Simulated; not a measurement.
# HfS3 (layers cut from the bulk crystal): band gap by G0W0 on HSE06, part 2 of 2

Aim: the quasiparticle gap of HfS3 (layers cut from the bulk crystal), starting from HSE06.

HSE06, then G0W0 on it, plane waves, PAW. Known limits of the many-body steps: not at the basis limit; coarse mesh for a sheet; no spin-orbit coupling.

So far. Step 2 (HSE06 levels on the mesh and at the corners of the zone): The gap is indirect, with the least direct gap 0.12 eV higher.

In doubt: masses and optical values from hybrid runs of this build are listed as unsure, which bears on the screening that GW takes from such a start.

**3. The quasiparticle correction**

G0W0 replaces the xc potential by the self-energy, built once from these orbitals. Only a window of levels is corrected, while the sums run over the empty bands that the input names. This step takes PAW set soft_1 files.

This step: G0W0 on HSE06, plane waves, PAW; PAW set soft_1.

File input.yaml:

```yaml
crystal:
  lattice:
    - [4.9917651798, 0.0, 0.0]
    - [0.0, 3.5386691292, 0.0]
    - [0.0, 0.0, 34.8]
  atoms:
    - { symbol: S, position: [0.4648247669, 0.75, 0.4163416915] }
    - { symbol: S, position: [0.8839803999, 0.75, 0.4163493427] }
    - { symbol: Hf, position: [0.6743789987, 0.25, 0.4605706274] }
    - { symbol: S, position: [0.1743810998, 0.25, 0.4861492344] }
    - { symbol: S, position: [0.6743778502, 0.75, 0.5138507656] }
    - { symbol: Hf, position: [0.1743799513, 0.75, 0.5394293726] }
    - { symbol: S, position: [0.9647785501, 0.25, 0.5836506573] }
    - { symbol: S, position: [0.3839341831, 0.25, 0.5836583085] }
  periodic: [true, true, false]
kpoints:
  mp_grid: { grid: [4, 4, 1] }
hamiltonian:
  xc: hse06
  pseudopotentials: { kind: paw, paw: { folder: soft_1 } }
scf:
  occupations: { method: fixed }
gw:
  n_empty_bands: 195
  ecut_chi: 27.0
  qp_bands: [v2, c2]
  qp_kpoints: band_edges
  screening: { model: contour_deformation }
```

Command:

```bash
$ dft run input.yaml --threads 4 --pin off --max-ram 17510MiB --backend cpu --events-out ev --progress --plain --runs-dir out
```

Numbers of over 12 decimals in the logs are rounded to 6 here.

The program printed:

```text
[...]
Crystal: 8 atoms, lattice volume = 614.714 Å³
Basis set: ecut = 420 eV, 12035 PW (Γ)
Bands: 53, of which v1, the nominal top of the filled ones, is band 44 counted from 1 (43 counted from 0)
Symmetry: 4 space group operations
[...]
k-points: 9 of 16
[...]
SCF iter   8: F=-36866.053864 eV  HF=-36866.053889 eV  |F-HF|=2.48e-5  |Δ(HF+E_count)|=   5.22e-5  Δρ=5.52e-5  dr2=2.95e-5  ethr=2.13e-7  ⟨swp⟩=3.1  Hψ=1278  notcnv=0
SCF 1 stopped early in 8 iterations: F = -36866.053864 eV  dr2 = 2.95e-5
[...]
Frozen-core exchange: fock
SCF iter   1: F=—  HF=-36870.466758 eV  |F-HF|=—  |Δ(HF+E_count)|=         —  Δρ=3.07e-3  dr2=8.20e-2  ethr=3.35e-7  ⟨swp⟩=13.2  Hψ=3230  notcnv=0
[...]
SCF iter   7: F=-36870.391823 eV  HF=-36870.391824 eV  |F-HF|=7.01e-7  |Δ(HF+E_count)|=   2.57e-5  Δρ=1.71e-5  dr2=2.93e-6  ethr=5.49e-8  ⟨swp⟩=3.2  Hψ=1296  notcnv=0
SCF 2 stopped early in 7 iterations: F = -36870.391823 eV  dr2 = 2.93e-6
[...]
hybrid outer 1: dexx = +3.780e-2 eV, tail = 1.95e-3 eV
[...]
Frozen-core exchange: fock
SCF iter   1: F=—  HF=-36870.391274 eV  |F-HF|=—  |Δ(HF+E_count)|=         —  Δρ=3.72e-5  dr2=1.25e-5  ethr=1.11e-5  ⟨swp⟩=2.3  Hψ=1058  notcnv=0
[...]
SCF iter   4: F=-36870.391279 eV  HF=-36870.391279 eV  |F-HF|=4.50e-8  |Δ(HF+E_count)|=   7.46e-8  Δρ=1.55e-6  dr2=2.16e-8  ethr=4.04e-10  ⟨swp⟩=3.3  Hψ=1249  notcnv=0
SCF 3 converged in 4 iterations: F = -36870.391279 eV  dr2 = 2.16e-8
[...]
the search or the solves at the SCF's close seem to have found levels that the self-consistency loop had missed (the run counts 1). By its estimate they hold under 1e-12 electrons; where the run keeps them, the occupations were computed again with them
NSCF: frozen V_eff on 9 k-points
Exchange-term sweep: 0 of 9 (spin, k) points
Exchange-term sweep: 1 of 9 (spin, k) points, by pair densities for want of memory
Exchange-term sweep: 2 of 9 (spin, k) points, by pair densities for want of memory
Exchange-term sweep: 3 of 9 (spin, k) points, by pair densities for want of memory
Exchange-term sweep: 4 of 9 (spin, k) points, by pair densities for want of memory
Exchange-term sweep: 5 of 9 (spin, k) points, by pair densities for want of memory
Exchange-term sweep: 6 of 9 (spin, k) points, by pair densities for want of memory
Exchange-term sweep: 7 of 9 (spin, k) points, by pair densities for want of memory
Exchange-term sweep: 8 of 9 (spin, k) points, by pair densities for want of memory
Exchange-term sweep: 9 of 9 (spin, k) points, by pair densities for want of memory
G₀W₀ screening: q 1/9
[... further progress lines ...]
[...]
Free energy (F): -36870.391279 eV
Frozen-core exchange: fock
[...]
Internal energy: -36870.391279 eV  (E = F + TS)
E sigma→0 (E₀):  -36870.391279 eV
Fermi energy:    -6.480315 eV
[...]
--- Band table (eV; the first three rows and the last of 9) ---
  k-point 0: bands = [... 40 lower, -6.9218, -6.7973, -6.5799, -6.5660, -4.6050, -3.7147, -1.6309, -1.4054]
  k-point 1: bands = [... 40 lower, -7.8223, -7.5929, -7.3415, -7.2184, -2.8623, -2.4151, -1.4968, -1.3337]
  k-point 2: bands = [... 40 lower, -8.6199, -8.6199, -7.4611, -7.4611, -1.7555, -1.7555, -0.9730, -0.9730]
  k-point 8: bands = [... 40 lower, -8.3561, -8.3561, -7.7619, -7.7619, -3.9977, -3.9977, -1.8470, -1.8470]
  the weakly bound empty levels are not read free of the cell's end (exact_exchange)
  guard bands above this table: 5 of the run's 53 bands. The solve was not asked for them (output.publish_guard_bands: true or output.eigenvalues: true publishes all)
--- G₀W₀: contour deformation, 6 samples at zero and on the imaginary axis and 1 off it, 16 q-points, 195 empty bands' worth ---
  eigenvalues of the whole cell's RPA ε∞ on this k-mesh (on a slab, of 1 + 4πα/V) = 1.1978, 2.5606, 2.5774; static W/v taken at q = 0 is 0.562032
  bands read: the sum over 239 bands ends inside a degenerate multiplet in 4 slots, whose members it reads at an even weight; the widest, k=2: bands 239 to 240 (counted from 1) at 1/2 each
  gw.qp_kpoints: band_edges: 3 of 9 stored k-points solved, in 1 pass; an edge of the gap read off the rows below is read off those points alone
    valence top: of the k-points left out ik 4 came nearest to being solved in a further pass, in band 44 (counted from 1, as in the quasiparticle table): it holds the edge there only if its correction is more favourable than any solved in that band by at least 0.668 eV; those differ by 0.088 eV
    conduction bottom: of the k-points left out ik 7 came nearest to being solved in a further pass, in band 45 (counted from 1, as in the quasiparticle table): it holds the edge there only if its correction is more favourable than any solved in that band by at least 0.500 eV; those differ by 0.168 eV
    ik  band        ε_KS         Σx   Σc(E_QP)       V_xc       Z   E_QP_lin       E_QP  E_QP is
     0    43     -6.5799   -18.6525     2.1248   -16.8607  0.8045    -6.2482    -6.2469  root
     0    44     -6.5660   -18.9815     2.3546   -16.9881  0.8046    -6.2063    -6.2047  root
     0    45     -4.6050    -9.0843    -3.3267   -13.3328  0.8142    -3.6712    -3.6833  root
     0    46     -3.7147    -9.6274    -3.5695   -14.1661  0.8072    -2.7298    -2.7455  root
     3    43     -6.8287   -18.6336     2.1978   -16.6922  0.7989    -6.5731    -6.5722  root
     3    44     -6.4803   -18.8433     2.2306   -16.9338  0.8032    -6.1605    -6.1593  root
     3    45     -4.2467    -9.3563    -3.4074   -13.7138  0.8114    -3.2829    -3.2967  root
     3    46     -3.6944    -9.7650    -3.5438   -14.2870  0.8069    -2.7005    -2.7162  root
     6    43     -6.7568   -18.6945     2.2631   -16.7044  0.8000    -6.4848    -6.4839  root
     6    44     -6.7566   -18.6945     2.2630   -16.7044  0.8000    -6.4847    -6.4837  root
     6    45     -4.2432   -10.0403    -2.9188   -14.0493  0.8055    -3.1343    -3.1530  root
     6    46     -4.2429   -10.0405    -2.9187   -14.0495  0.8055    -3.1339    -3.1527  root
```

Wall time 9.9 min (4 threads of Intel Xeon 6975P-C (Granite Rapids), shared host); peak memory 13 GiB.

Numbers from this step:

| Property | Result |
| --- | --- |
| bands summed | 239 |
| plane waves in the screening matrix | 207 |
| q-points in the mesh | 16 |
| G0W0 gap on the mesh | 2.476 eV |
| k of the valence top | 0.25, 0, 0 |
| k of the conduction bottom | 0, 0, 0 |
| starting gap on the mesh | 1.875 eV |
| Z at the valence top | 0.8032 |
| Z at the conduction bottom | 0.8142 |
| least direct G0W0 gap on the computed points | 2.521 eV |

The gap on the mesh goes from 1.88 eV to 2.48 eV, a correction of +0.60 eV. Between the two edge states, bare exchange in place of the xc potential would open the gap by 6.16 eV, and correlation takes back 5.56 eV. The start differs from the 1.85 eV found before because this mesh misses an edge.

Limits: finite bands, cutoff and mesh; coarse mesh for a sheet; no spin-orbit coupling. v1 is the top filled band, c1 the lowest empty one. Levels before and after the correction, in eV, zero at the valence-band top of each column:

|  | conduction bottom | valence top |
| --- | --- | --- |
| HSE06 | 1.88 | 0.00 |
| G0W0 | 2.48 | 0.00 |

|  | level | occupation | energy (eV) |
| --- | --- | --- | --- |
| HSE06 | Γ v2 | 2 | -0.100 |
| HSE06 | Γ v1 | 2 | -0.086 |
| HSE06 | Γ c1 | 0 | 1.875 |
| HSE06 | Γ c2 | 0 | 2.766 |
| HSE06 | (0.25 0 0) v2 | 2 | -0.348 |
| HSE06 | (0.25 0 0) v1 | 2 | 0.000 |
| HSE06 | (0.25 0 0) c1 | 0 | 2.234 |
| HSE06 | (0.25 0 0) c2 | 0 | 2.786 |
| G0W0 | Γ v2 | 2 | -0.088 |
| G0W0 | Γ v1 | 2 | -0.045 |
| G0W0 | Γ c1 | 0 | 2.476 |
| G0W0 | Γ c2 | 0 | 3.414 |
| G0W0 | (0.25 0 0) v2 | 2 | -0.413 |
| G0W0 | (0.25 0 0) v1 | 2 | 0.000 |
| G0W0 | (0.25 0 0) c1 | 0 | 2.863 |
| G0W0 | (0.25 0 0) c2 | 0 | 3.443 |

The parts of the quasiparticle energy at the two band edges (eV; QP = start + Σx + Σc − Vxc):

| run | edge | start | Σx | Σc | Vxc | Z | QP |
| --- | --- | --- | --- | --- | --- | --- | --- |
| G0W0 | valence top | -6.48 | -18.84 | 2.23 | -16.93 | 0.80 | -6.16 |
| G0W0 | conduction bottom | -4.61 | -9.08 | -3.33 | -13.33 | 0.81 | -3.68 |

For a hybrid start, Vxc holds its share of exact exchange.

The mesh misses an edge: the HSE06 gap is 1.88 eV on it and 1.85 eV over the chosen points and its own mesh together. Taking the shift of +0.60 eV as rigid gives 2.45 eV for the zone.

**4. Outcome**

```
HSE06 gap                            : 1.85 eV, indirect
G0W0 gap on the mesh                 : 2.48 eV, from k = (0.250, 0.000, 0.000) to k = Γ
G0W0 gap over the zone (rigid shift) : 2.45 eV
GW settings                          : 4×4×1 mesh, 195 empty bands, screening to 27 eV, PAW set soft_1 files
known limits                         : not at the basis limit; coarse mesh for a sheet; no spin-orbit coupling
```

G0W0 changes the gap by +0.60 eV, from 1.88 eV to 2.48 eV on the mesh: the valence edge shifts by +0.32 eV and the conduction edge by +0.92 eV on the run's own scale; in a sheet such absolute shifts are far from their band limit. Z is 0.80 and 0.81 at the edges, as usual for well-defined quasiparticles. The GW step took 9.9 min, about 3.6 times the 2.8 min of the HSE06 step. Bands and cutoff are finite, so the gap is not at the basis limit. The miss can reach some tenths of an eV and take either sign; the mesh is an error of its own. Mesh or cutoff lie under what a gap needs, so these runs test behaviour and cost; their gaps are not to be quoted. The mesh in the plane is coarse for a sheet; gap and any exciton binding can still move on denser ones. The many-body steps are scalar-relativistic: spin-orbit coupling is not in them.

[Paths, hosts, dates, memory and timing lines, banners, echoed tables and standing remarks are left out of the program output.]

[Logs are printed without paths, hosts, clocks, repeated set-up lines and the standing remarks that a program may print on its own settings, such as how far it seeks lower states.]

[Runs of the session that timed out or met a known fault of the program may be left out.]

[Cells called generated may have been cut or substituted from an entry of the Crystallography Open Database or the Materials Project.]

[Hosts, paths, dates, database ids (printed as entryN), source tags and the programs' standing remarks are cut or masked in the printed files.]
